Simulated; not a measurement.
**NiCl2: parallel and opposed starts**

Aim: find out whether NiCl2 carries moments, and which collinear order costs least.

Program: an electronic-structure code. Level of theory: PBEsol with U = 6 eV on Ni d; plane-wave spin-polarised DFT, collinear, default PAW files, self-consistent single point. Results are calculated unless marked as measured.

The database entry behind the starting cell differs from later determinations by our own check (an axis about 1.8 % long against later determinations), so it need not match the best structure at ambient conditions.

## 1. Starting point

It takes space group R-3m (No. 166, trigonal). Conventional cell: a = 3.543 Å, b = 3.543 Å, c = 17.335 Å, α = 90.00°, β = 90.00°, γ = 120.00°. Nearest to Ni lie 6 Cl at 2.50 Å. Cl has 3 Ni at 2.50 Å nearest. Farther neighbours and most contacts between anions are not listed.

## 2. Run 1 (ferro +)

The first start has every moment pointing the same way.

input.yaml reads:

```yaml
crystal:
  lattice:
    - [1.7715, 1.0227760019, 5.7783333333]
    - [-1.7715, 1.0227760019, 5.7783333333]
    - [0.0, -2.0455520037, 5.7783333333]
  atoms:
    - { symbol: Ni, position: [0.0, 0.0, 0.0], spin: 2.0 }
    - { symbol: Cl, position: [0.25, 0.25, 0.25] }
    - { symbol: Cl, position: [0.75, 0.75, 0.75] }
magnetization:
  spin_polarized: true
kpoints:
  mp_grid: { grid: [10, 10, 10] }
hamiltonian:
  xc: pbesol
  hubbard: { sites: [{ species: Ni, l: d, u_eff: 6.0 }] }
scf:
  occupations: { method: fermi_dirac, width: 0.05 }
checkpoint:
  write: ground.run
  compress: false
  write_wavefunctions: false
  write_every: 100000
```

Command:

```
$ dft run input.yaml --threads 4 --pin off --max-ram 8192MiB --backend cpu --events-out ev --progress --plain --runs-dir out
```

Numbers of over 12 decimals in the logs are rounded to 6 here.

The program printed:

```text
basis.fft_grid_basis auto: the FFT boxes are laid along the combinations [[1, 0, -1], [0, 1, -1], [0, 0, 1]] of the cell's own vectors, 3.543, 3.543 and 6.130 Å long. The dense box has 24×24×45 points. Along the cell's own vectors, as sized, it would have 45×45×45, 3.52 times as many. Of the 12 symmetry operations that the crystal satisfies within crystal.symmetry.tolerance (time reversal apart; of a slab, those that [...]
Ni: projections on atomic orbitals take those of the free atom [Ne] 3s2 3p6 3d8 4s2, of charge +0.00 (hamiltonian.pseudopotentials.projection_atoms); the dataset's partial waves leave at most 1.6e-6 of an orbital's norm unspanned inside its sphere
Cl: projections on atomic orbitals take those of the free atom [Ne] 3s2 3p5, of charge +0.00 (hamiltonian.pseudopotentials.projection_atoms); the dataset's partial waves leave at most 2.1e-7 of an orbital's norm unspanned inside its sphere
Engine: dft, aarch64-unknown-linux-gnu
Pseudopotentials: kind: paw
Pseudopotential: Ni, paw, valence charge 18, recommended cutoff 420 eV (normal), Ni.paw
Pseudopotential: Cl, paw, valence charge 7, recommended cutoff 420 eV (normal), Cl.paw
Functional definition: PBEsol
  exchange = pbesol_x
  correlation = pbesol_c
Crystal: 3 atoms, lattice volume = 62.817 Å³
Basis set: ecut = 420 eV, 1219 PW (Γ), FFT grids on a1−a3, a2−a3, a3
Bands: 21, of which v1, the nominal top of the filled ones, is band 16 counted from 1 (15 counted from 0)
Symmetry: 12 space group operations
Space group: R-3m (ITA 166), of the structure as read, at distance tolerance 4.0e-5 Å
Magnetic group: BNS 166.97 (UNI 1327), of the structure as read, at distance tolerance 4.0e-5 Å
k-points: 116 of 1000
Non-local potential: Ni, projectors of the file, l = 0: 3, l = 1: 2, l = 2: 3, l = 3: 1
Non-local potential: Cl, projectors of the file, l = 0: 2, l = 1: 2, l = 2: 2
PAW form: soft (Blöchl's): semilocal exchange-correlation on the pseudo side does not see the compensation charge
PAW frozen core: Ni, regenerated for the run's functional, and the local potential with it (the file was generated under x = pbe(κ = 0.804, μ = 0.219515), c = pbe(β = 0.066725))
PAW frozen core: Cl, regenerated for the run's functional, and the local potential with it (the file was generated under x = pbe(κ = 0.804, μ = 0.219515), c = pbe(β = 0.066725))
PAW one-centre angular grid: Ni, 590 points (default); XC on 64 Gauss nodes
PAW one-centre angular grid: Cl, 110 points (default); XC on 64 Gauss nodes
Initial density: superposition of atomic densities (chi_scale 0.1, normalization cell, long waves kept (reshape's long-wave potential 0.27 eV rms))
Starting moments: Σ|m| = 2 μB on 1 of 3 sites
Initial wavefunctions: pseudopotential atomic-orbital guess
Functional: x = pbesol(κ = 0.804, μ = 0.123457), c = pbesol(β = 0.046)
SCF iter   1: F=—  HF=-7937.263811 eV  |F-HF|=—  |Δ(HF+E_count)|=         —  Δρ=2.75e-1 (↑6.19e-2 ↓2.75e-1)  dr2=7.18e1  dr2_m=7.15e0  M=0.361 μB ∫|m|=0.375 μB  β_m=0.30  ethr=3.10e-3  ⟨swp⟩=5.4  Hψ=22073  notcnv=0
preconditioner: auto → Kerker (q_TF=auto, 2.438 Å⁻¹)  [metal: Δε(μ)=0.005 eV  Ē_g=12.931 eV  σ=0.050 eV  W_gap=0.02  n_scr=16 (ndim 8)  ℏωp=23.0 eV  f_vac=0.046  D(μ)=5.32/eV (n_scr^D=60)]
spin=Collinear: Kerker preconditioning applied to the charge; magnetization (m = ρ↑ − ρ↓) channel mixes plain (no charge-response kernel on spin).
SCF iter   2: F=—  HF=-7926.586380 eV  |F-HF|=—  |Δ(HF+E_count)|=    1.07e1  Δρ=5.85e-2 (↑2.74e-2 ↓5.85e-2)  dr2=7.37e0  dr2_m=5.86e-1  M=1.808 μB ∫|m|=1.821 μB  β_m=0.30  ethr=3.10e-3  ⟨swp⟩=3.9  Hψ=15447  notcnv=0
SCF iter   3: F=—  HF=-7925.702323 eV  |F-HF|=—  |Δ(HF+E_count)|=   8.84e-1  Δρ=3.63e-2 (↑1.96e-2 ↓3.63e-2)  dr2=1.80e0  dr2_m=1.66e-1  M=1.999 μB ∫|m|=2.018 μB  β_m=1.00  ethr=3.10e-3  ⟨swp⟩=2.6  Hψ=9406  notcnv=0
SCF iter   4: F=—  HF=-7925.738132 eV  |F-HF|=—  |Δ(HF+E_count)|=   3.58e-2  Δρ=1.49e-2 (↑1.49e-2 ↓1.01e-2)  dr2=5.29e-1  dr2_m=4.17e-2  M=2.000 μB ∫|m|=2.061 μB  β_m=1.00  ethr=3.10e-3  ⟨swp⟩=2.9  Hψ=11914  notcnv=0
SCF iter   5: F=—  HF=-7926.504102 eV  |F-HF|=—  |Δ(HF+E_count)|=   7.66e-1  Δρ=5.54e-2 (↑1.08e-2 ↓5.54e-2)  dr2=2.65e0  dr2_m=3.33e-1  M=2.000 μB ∫|m|=2.073 μB  β_m=1.00  ethr=1.65e-3  ⟨swp⟩=3.8  Hψ=9805  notcnv=0
SCF iter   6: F=—  HF=-7926.384753 eV  |F-HF|=—  |Δ(HF+E_count)|=   1.19e-1  Δρ=1.31e-2 (↑1.31e-2 ↓8.58e-3)  dr2=3.16e-1  dr2_m=3.11e-3  M=2.000 μB ∫|m|=2.043 μB  β_m=0.30  ethr=1.65e-3  ⟨swp⟩=3.2  Hψ=10191  notcnv=0  defer=127
SCF iter   7: F=—  HF=-7926.677550 eV  |F-HF|=—  |Δ(HF+E_count)|=   2.93e-1  Δρ=2.71e-2 (↑7.44e-3 ↓2.71e-2)  dr2=6.55e-1  dr2_m=6.56e-2  M=2.000 μB ∫|m|=2.034 μB  β_m=0.30  ethr=9.88e-4  ⟨swp⟩=3.1  Hψ=10048  notcnv=0  defer=87
Mixer restart at iter 7: flushing history
spin-set hold released at iteration 7 (site moments contracting): the magnetisation degrees of freedom join the quasi-Newton model from the next iteration; the mixer history was flushed
SCF iter   8: F=—  HF=-7926.715035 eV  |F-HF|=—  |Δ(HF+E_count)|=   3.75e-2  Δρ=2.63e-3 (↑2.50e-3 ↓2.63e-3)  dr2=2.24e-2  dr2_m=1.09e-4  M=2.000 μB ∫|m|=2.040 μB  β_m=0.35  ethr=9.88e-4  ⟨swp⟩=2.5  Hψ=9662  notcnv=0  defer=18
SCF iter   9: F=—  HF=-7926.801448 eV  |F-HF|=—  |Δ(HF+E_count)|=   8.64e-2  Δρ=3.45e-3 (↑2.64e-3 ↓3.45e-3)  dr2=6.66e-3  dr2_m=3.29e-3  M=2.000 μB ∫|m|=2.040 μB  β_m=0.41  ethr=7.00e-5  ⟨swp⟩=2.1  Hψ=9288  notcnv=0  defer=7
[...]
SCF iter  14: F=—  HF=-7926.920765 eV  |F-HF|=—  |Δ(HF+E_count)|=   3.72e-6  Δρ=1.72e-4 (↑1.33e-5 ↓1.72e-4)  dr2=1.30e-5  dr2_m=4.41e-6  M=2.000 μB ∫|m|=2.033 μB  β_m=0.98  ethr=8.36e-7  ⟨swp⟩=2.1  Hψ=6571  notcnv=0  defer=180
SCF iter  15: F=—  HF=-7926.920770 eV  |F-HF|=—  |Δ(HF+E_count)|=   5.50e-6  Δρ=5.45e-5 (↑1.21e-5 ↓5.45e-5)  dr2=1.01e-6  dr2_m=5.84e-7  M=2.000 μB ∫|m|=2.033 μB  β_m=0.99  ethr=4.08e-8  ⟨swp⟩=2.0  Hψ=8106  notcnv=0  defer=180
iter 16 met the thresholds in force, and the SCF goes on: an eigenvalue changes by 0.78 meV, over its tolerance of 0.50 meV (output.eigenvalues, Limitations)
SCF iter  16: F=-7926.920771 eV  HF=-7926.920771 eV  |F-HF|=4.32e-8  |Δ(HF+E_count)|=   5.82e-7  Δρ=7.82e-6 (↑3.76e-6 ↓7.82e-6)  dr2=4.18e-8  dr2_m=7.78e-9  M=2.000 μB ∫|m|=2.033 μB  β_m=0.99  ethr=3.13e-10  ⟨swp⟩=1.8  Hψ=14716  notcnv=0
SCF iter  17: F=-7926.920771 eV  HF=-7926.920771 eV  |F-HF|=5.47e-9  |Δ(HF+E_count)|=   8.76e-8  Δρ=1.86e-6 (↑1.46e-6 ↓1.86e-6)  dr2=5.03e-9  dr2_m=2.35e-10  M=2.000 μB ∫|m|=2.033 μB  ethr=1.31e-10  ⟨swp⟩=1.4  Hψ=14194  notcnv=0
SCF 1 converged in 17 iterations: F = -7926.920771 eV  dr2 = 5.03e-9
  greatest PAW one-centre occupation: 1.002 electrons in one spin orbital (limit 2), on the Ni atom at site 0 (counted from 0), in its partial waves of l = 1
Symmetry: 4 space group operations
k-points: 282 of 1000
Initial density: read from a saved state, or passed on in memory by an earlier SCF of this step, an earlier step, the calling program or the single point that the run made first
Starting moments: Σ|m| = 2 μB on 1 of 3 sites; this step starts from the density that it was given
Initial wavefunctions: those read from a saved state, or passed on in memory by an earlier step or the calling program
iter 1 solved again at ethr=1.57e-11 eV; its pass at ethr=3.13e-6 eV (dr2=5.01e-9 eV) is discarded
SCF iter   1: F=—  HF=-7926.920771 eV  |F-HF|=—  |Δ(HF+E_count)|=         —  Δρ=1.86e-6 (↑1.46e-6 ↓1.86e-6)  dr2=5.01e-9  dr2_m=2.34e-10  M=2.000 μB ∫|m|=2.033 μB  ethr=1.57e-11  ⟨swp⟩=1.0  Hψ=66701  notcnv=0
preconditioner: auto → none  [insulator: Δε(μ)=2.621 eV  Ē_g=11.890 eV  σ=0.050 eV  W_gap=1.00  n_scr=16 (ndim 8)  ℏωp=23.0 eV  f_vac=0.070  D(μ)=0.00/eV (n_scr^D=0)  ε∞_Penn≈4.7]
SCF iter   2: F=—  HF=-7926.915429 eV  |F-HF|=—  |Δ(HF+E_count)|=   5.34e-3  Δρ=2.25e-3 (↑8.05e-4 ↓2.25e-3)  dr2=5.60e-3  dr2_m=3.28e-4  M=2.000 μB ∫|m|=2.032 μB  ethr=3.13e-6  ⟨swp⟩=1.0  Hψ=60571  notcnv=0
SCF iter   3: F=—  HF=-7926.920742 eV  |F-HF|=—  |Δ(HF+E_count)|=   5.31e-3  Δρ=8.12e-5 (↑6.32e-5 ↓8.12e-5)  dr2=6.38e-6  dr2_m=5.38e-7  M=2.000 μB ∫|m|=2.033 μB  ethr=3.13e-6  ⟨swp⟩=1.0  Hψ=28158  notcnv=0
SCF iter   4: F=-7926.920771 eV  HF=-7926.920771 eV  |F-HF|=5.05e-9  |Δ(HF+E_count)|=   2.89e-5  Δρ=3.08e-6 (↑1.84e-6 ↓3.08e-6)  dr2=1.56e-9  dr2_m=2.25e-9  M=2.000 μB ∫|m|=2.033 μB  ethr=3.13e-10  ⟨swp⟩=1.4  Hψ=26233  notcnv=0
SCF 2 converged in 4 iterations: F = -7926.920771 eV  dr2 = 1.56e-9
an SCF along what the orbitals of the run's state read of its open shells (or to have them read: on a GPU, or by another smearing), with 8 of the crystal's symmetry operations given up (282 k-points in place of 116), reached no lower state that the run goes on to. This is no proof of a minimum
SCF converged after 17 iterations
an eigenvalue changed by more than its tolerance at an iteration that met the thresholds in force, so the SCF went on 1 time: the last check found none over its tolerance
Magnetization: 2.0000 μB (17.0000 up, 15.0000 down)
Absolute magnetization: 2.0309 μB (∫|ρ↑−ρ↓|, with the PAW one-centre terms)
Spin contamination: 0.0020 ħ² per cell (⟨S²⟩ above its minimum at these occupations)
Per-site moments (μB) at R_I (Å): [(1.695671, 1.032990), (0.122690, 1.032990), (0.122690, 1.032990)]
Free energy (F): -7926.920771 eV
Harris-Foulkes:  -7926.920771 eV  (|F-HF|=5.47e-9)
Internal energy: -7926.920771 eV  (E = F + TS)
E sigma→0 (E₀):  -7926.920771 eV
Fermi energy:    5.277257 eV
--- Per-component energies (eV) ---
  E_band       = -572.407203
  E_kinetic    = 591.885814
  E_local      = -6088.106357  (includes V_loc(G=0)·N_el)
  E_nonlocal   = 699.736966
  E_hartree    = 2555.873360
  E_xc         = -291.189740
  E_vxc        = -345.139454  (∫ρ·V_xc dr)
  E_hubbard    = 0.866423  (on-site DFT+U / exact-exchange correction)
  E_vhub       = -23.194933  (the Hubbard potential's part of the band-sum identity)
  E_paw        = -2879.930487  (= ΣΔE_a)
  E_vpaw       = -519.337247  (= ΣTr[D̂ρ^β])
  E_aug_tail   = 0.000668  (compensation charges beyond the density's cutoff)
  E_ewald      = -2516.411570
  E_core_change = 0.354153  (= ΣΔE_core)
  E_smearing   = -0.000000  (= −TS)
  E_closure    = 0.000000  (closes the sum)
  Σ components = -7926.920771   (vs F -7926.920771, Δ=0.00e0)
Occupation matrices written to <dir>
```

Elapsed: 39 s, on 4 threads of Arm Neoverse V1, shared host; peak memory 1.9 GiB; 2.5 min of CPU time.

In the SCF lines HF is the Harris–Foulkes energy and dr2 the Hartree energy of the density residual, in eV; the loop may stop once dr2 is under the threshold and the program's other checks hold. Hψ counts applications of the Hamiltonian.

Site moment by atom:

| atom | site moment (μB) |
| --- | --- |
| Ni1 | 1.70 |
| Cl2 | 0.12 |
| Cl3 | 0.12 |

The run ends ferromagnetic, with moments up to 1.70 μB.

## 3. Run 2 (antiferro q=(1/2,1/2,1/2) +−)

Wavevectors q are in fractions of the reciprocal vectors of the first cell as typed.

Now an order with opposed moments, at the same cutoff and smearing.

The shells start from the occupation matrices of the lowest run so far, in the hope that the orders share one orbital state.

The cell is doubled to 6 atoms to hold this order.

input.yaml reads:

```yaml
crystal:
  lattice:
    - [3.543, 2.0455520038, 11.5566666666]
    - [0.0, 2.0455520038, 11.5566666666]
    - [1.7715, -1.0227760018, 11.5566666666]
  atoms:
    - { symbol: Ni, position: [0.0, 0.0, 0.0], spin: 2.0 }
    - { symbol: Ni, position: [0.5, 0.0, 0.0], spin: -2.0 }
    - { symbol: Cl, position: [0.875, 0.25, 0.25] }
    - { symbol: Cl, position: [0.375, 0.25, 0.25] }
    - { symbol: Cl, position: [0.625, 0.75, 0.75] }
    - { symbol: Cl, position: [0.125, 0.75, 0.75] }
magnetization:
  spin_polarized: true
kpoints:
  mp_grid: { grid: [5, 10, 10] }
hamiltonian:
  xc: pbesol
  hubbard:
    occupation_matrices:
      a0_more:
        matrix:
          - [0.998, 0.0, 0.0, 0.0, 0.0]
          - [0.0, 0.998, 0.0, 0.0, 0.0]
          - [0.0, 0.0, 0.998, 0.0, 0.0]
          - [0.0, 0.0, 0.0, 0.998, 0.0]
          - [0.0, 0.0, 0.0, 0.0, 0.998]
      a0_less:
        matrix:
          - [0.9971, 0.0, 0.0, 0.0, 0.0]
          - [0.0, 0.4352, 0.0, 0.0, 0.3912]
          - [0.0, 0.0, 0.4352, 0.3912, 0.0]
          - [0.0, 0.0, 0.3912, 0.7244, 0.0]
          - [0.0, 0.3912, 0.0, 0.0, 0.7244]
    sites:
      - { site: 0, l: d, u_eff: 6.0, starting_ns: [{ spin: up, occupation_matrix: a0_more }, { spin: down, occupation_matrix: a0_less }] }
      - { site: 1, l: d, u_eff: 6.0, starting_ns: [{ spin: up, occupation_matrix: a0_less }, { spin: down, occupation_matrix: a0_more }] }
scf:
  occupations: { method: fermi_dirac, width: 0.05 }
  lower_state_search: "off"
checkpoint:
  write: ground.run
  compress: false
  write_wavefunctions: false
  write_every: 100000
```

The program printed:

```text
[...]
Crystal: 6 atoms, lattice volume = 125.634 Å³
Basis set: ecut = 420 eV, 2433 PW (Γ), FFT grids on a1−a3, a2−a3, a3
Bands: 41, of which v1, the nominal top of the filled ones, is band 32 counted from 1 (31 counted from 0)
Symmetry: 12 space group operations
[...]
k-points: 58 of 500
[...]
Starting moments: Σ|m| = 4 μB on 2 of 6 sites
Starting magnetic order: antiferromagnet; a translation exchanges its spin sublattices: spin-degenerate at every k-point
[...]
SCF iter   1: F=—  HF=-15871.174782 eV  |F-HF|=—  |Δ(HF+E_count)|=         —  Δρ=1.93e-1 (↑1.93e-1 ↓1.93e-1)  dr2=1.37e2  dr2_m=1.31e1  M=0.000 μB ∫|m|=1.451 μB  β_m=0.30  ethr=3.10e-3  ⟨swp⟩=6.7  Hψ=9553  notcnv=0  defer=9
[...]
SCF iter   2: F=—  HF=-15855.171147 eV  |F-HF|=—  |Δ(HF+E_count)|=    1.60e1  Δρ=5.54e-2 (↑5.54e-2 ↓5.54e-2)  dr2=4.44e0  dr2_m=1.23e0  M=0.000 μB ∫|m|=3.983 μB  β_m=1.00  ethr=3.10e-3  ⟨swp⟩=4.0  Hψ=6832  notcnv=0  defer=142
[...]
spin=Collinear: Resta preconditioning applied to the charge; magnetization (m = ρ↑ − ρ↓) channel mixes plain (no charge-response kernel on spin).
SCF iter   3: F=—  HF=-15853.383513 eV  |F-HF|=—  |Δ(HF+E_count)|=    1.79e0  Δρ=2.15e-2 (↑2.15e-2 ↓2.15e-2)  dr2=1.94e0  dr2_m=6.37e-3  M=0.000 μB ∫|m|=4.018 μB  β_m=0.30  ethr=3.10e-3  ⟨swp⟩=3.0  Hψ=5187  notcnv=0  defer=142
[...]
SCF iter  17: F=-15853.845207 eV  HF=-15853.845207 eV  |F-HF|=4.32e-9  |Δ(HF+E_count)|=   3.58e-8  Δρ=1.38e-6 (↑1.38e-6 ↓1.38e-6)  dr2=6.84e-9  dr2_m=8.88e-10  M=0.000 μB ∫|m|=4.044 μB  ethr=2.81e-11  ⟨swp⟩=1.0  Hψ=6596  notcnv=0
SCF 1 converged in 17 iterations: F = -15853.845207 eV  dr2 = 6.84e-9
[...]
SCF converged after 17 iterations
[...]
Magnetization: 0.0000 μB (32.0000 up, 32.0000 down)
Absolute magnetization: 4.0408 μB (∫|ρ↑−ρ↓|, with the PAW one-centre terms)
[...]
Per-site moments (μB) at R_I (Å): [(1.693963, 1.032990), (-1.693963, 1.032990), (-0.119664, 1.032990), (0.119664, 1.032990), (0.119664, 1.032990), (-0.119664, 1.032990)]
Free energy (F): -15853.845207 eV
[...]
Internal energy: -15853.845207 eV  (E = F + TS)
E sigma→0 (E₀):  -15853.845207 eV
Fermi energy:    5.272156 eV
[...]
--- Specified on-site occupations, and those of the state reported ---
  electrons in the specified blocks: 16.6126 specified, 16.6210 found
  site 0 (l=d) ↓: largest change of an orbital's occupation 0.0007; electrons 3.3163 specified, 3.3177 found; spectral distance 0.0010
  site 1 (l=d) ↑: largest change of an orbital's occupation 0.0007; electrons 3.3163 specified, 3.3177 found; spectral distance 0.0010
[...]
Occupation matrices written to <dir>
```

Run time: 9.9 s. Hardware: 4 threads; peak memory 0.77 GiB; 38 s of CPU time.

Site moment by atom:

| atom | site moment (μB) |
| --- | --- |
| Ni1 | 1.69 |
| Ni2 | -1.69 |
| Cl3 | -0.12 |
| Cl4 | 0.12 |
| Cl5 | 0.12 |
| Cl6 | -0.12 |

The run ends antiferromagnetic, with moments up to 1.69 μB, 0.611 meV an atom below the first run in free energy.

## 4. Order 3, typed as antiferro q=(0,1/2,1/2) +−

The density is converged from the given moments; the state reached depends on that start.

The shells start from the occupation matrices of the lowest run so far, in the hope that the orders share one orbital state.

This order needs a doubled cell of 6 atoms.

This run holds the same structure in another cell (a 12.259 → 6.130 Å, b 11.736 → 12.259 Å, α 17.4 → 16.8°, β 16.8 → 29.5°, γ 16.8 → 33.6°).

input.yaml reads:

```yaml
crystal:
  lattice:
    - [1.7715, 1.0227760019, 5.7783333333]
    - [-3.543, 2.0455520038, 11.5566666666]
    - [-1.7715, -1.0227760018, 11.5566666666]
  atoms:
    - { symbol: Ni, position: [0.0, 0.0, 0.0], spin: 2.0 }
    - { symbol: Ni, position: [0.0, 0.5, 0.0], spin: -2.0 }
    - { symbol: Cl, position: [0.25, 0.0, 0.25] }
    - { symbol: Cl, position: [0.25, 0.5, 0.25] }
    - { symbol: Cl, position: [0.75, 0.0, 0.75] }
    - { symbol: Cl, position: [0.75, 0.5, 0.75] }
magnetization:
  spin_polarized: true
kpoints:
  mp_grid: { grid: [10, 5, 10] }
hamiltonian:
  xc: pbesol
  hubbard:
    occupation_matrices:
      a0_more:
        matrix:
          - [0.998, 0.0, 0.0, 0.0, 0.0]
          - [0.0, 0.998, 0.0, 0.0, 0.0]
          - [0.0, 0.0, 0.998, 0.0, 0.0]
          - [0.0, 0.0, 0.0, 0.998, 0.0]
          - [0.0, 0.0, 0.0, 0.0, 0.998]
      a0_less:
        matrix:
          - [0.9971, 0.0, 0.0, 0.0, 0.0]
          - [0.0, 0.4357, 0.0, 0.0, 0.3909]
          - [0.0, 0.0, 0.4357, 0.3909, 0.0]
          - [0.0, 0.0, 0.3909, 0.7246, 0.0]
          - [0.0, 0.3909, 0.0, 0.0, 0.7246]
    sites:
      - { site: 0, l: d, u_eff: 6.0, starting_ns: [{ spin: up, occupation_matrix: a0_more }, { spin: down, occupation_matrix: a0_less }] }
      - { site: 1, l: d, u_eff: 6.0, starting_ns: [{ spin: up, occupation_matrix: a0_less }, { spin: down, occupation_matrix: a0_more }] }
scf:
  occupations: { method: fermi_dirac, width: 0.05 }
  lower_state_search: "off"
checkpoint:
  write: ground.run
  compress: false
  write_wavefunctions: false
  write_every: 100000
```

The program printed:

```text
[...]
Crystal: 6 atoms, lattice volume = 125.634 Å³
Basis set: ecut = 420 eV, 2461 PW (Γ)
Bands: 41, of which v1, the nominal top of the filled ones, is band 32 counted from 1 (31 counted from 0)
Symmetry: 4 space group operations
[...]
k-points: 156 of 500
[...]
Starting moments: Σ|m| = 4 μB on 2 of 6 sites
[...]
Free energy (F): -15853.827890 eV
[...]
Internal energy: -15853.827890 eV  (E = F + TS)
E sigma→0 (E₀):  -15853.827890 eV
Fermi energy:    5.263675 eV
[...]
--- Specified on-site occupations, and those of the state reported ---
  electrons in the specified blocks: 16.6154 specified, 16.6098 found
[...]
Occupation matrices written to <dir>
[key lines of the parts left out:]
SCF converged after 17 iterations
Magnetization: 0.0000 μB (32.0000 up, 32.0000 down)
```

Wall time 24 s (4 threads); peak memory 1.5 GiB; 94 s of CPU time.

Site moment by atom:

| atom | site moment (μB) |
| --- | --- |
| Ni1 | 1.70 |
| Ni2 | -1.70 |
| Cl3 | -0.04 |
| Cl4 | 0.04 |
| Cl5 | -0.04 |
| Cl6 | 0.04 |

The run ends antiferromagnetic, with moments up to 1.70 μB, 2.28 meV an atom above the first run in free energy.

(Part 1 of 2 ends here.)

[Logs and program files are shortened in this print: banners, set-up blocks, solver, clock and traceback lines can be left out without a mark of their own.]

[Logs are printed without paths, hosts, clocks, repeated set-up lines and the standing remarks that a program may print on its own settings, such as how far it seeks lower states.]

[Hosts, paths, dates, database ids (printed as entryN), source tags and the programs' standing remarks are cut or masked in the printed files.]

[Where a cell is said to come from a database of computed structures, the database is the Materials Project.]
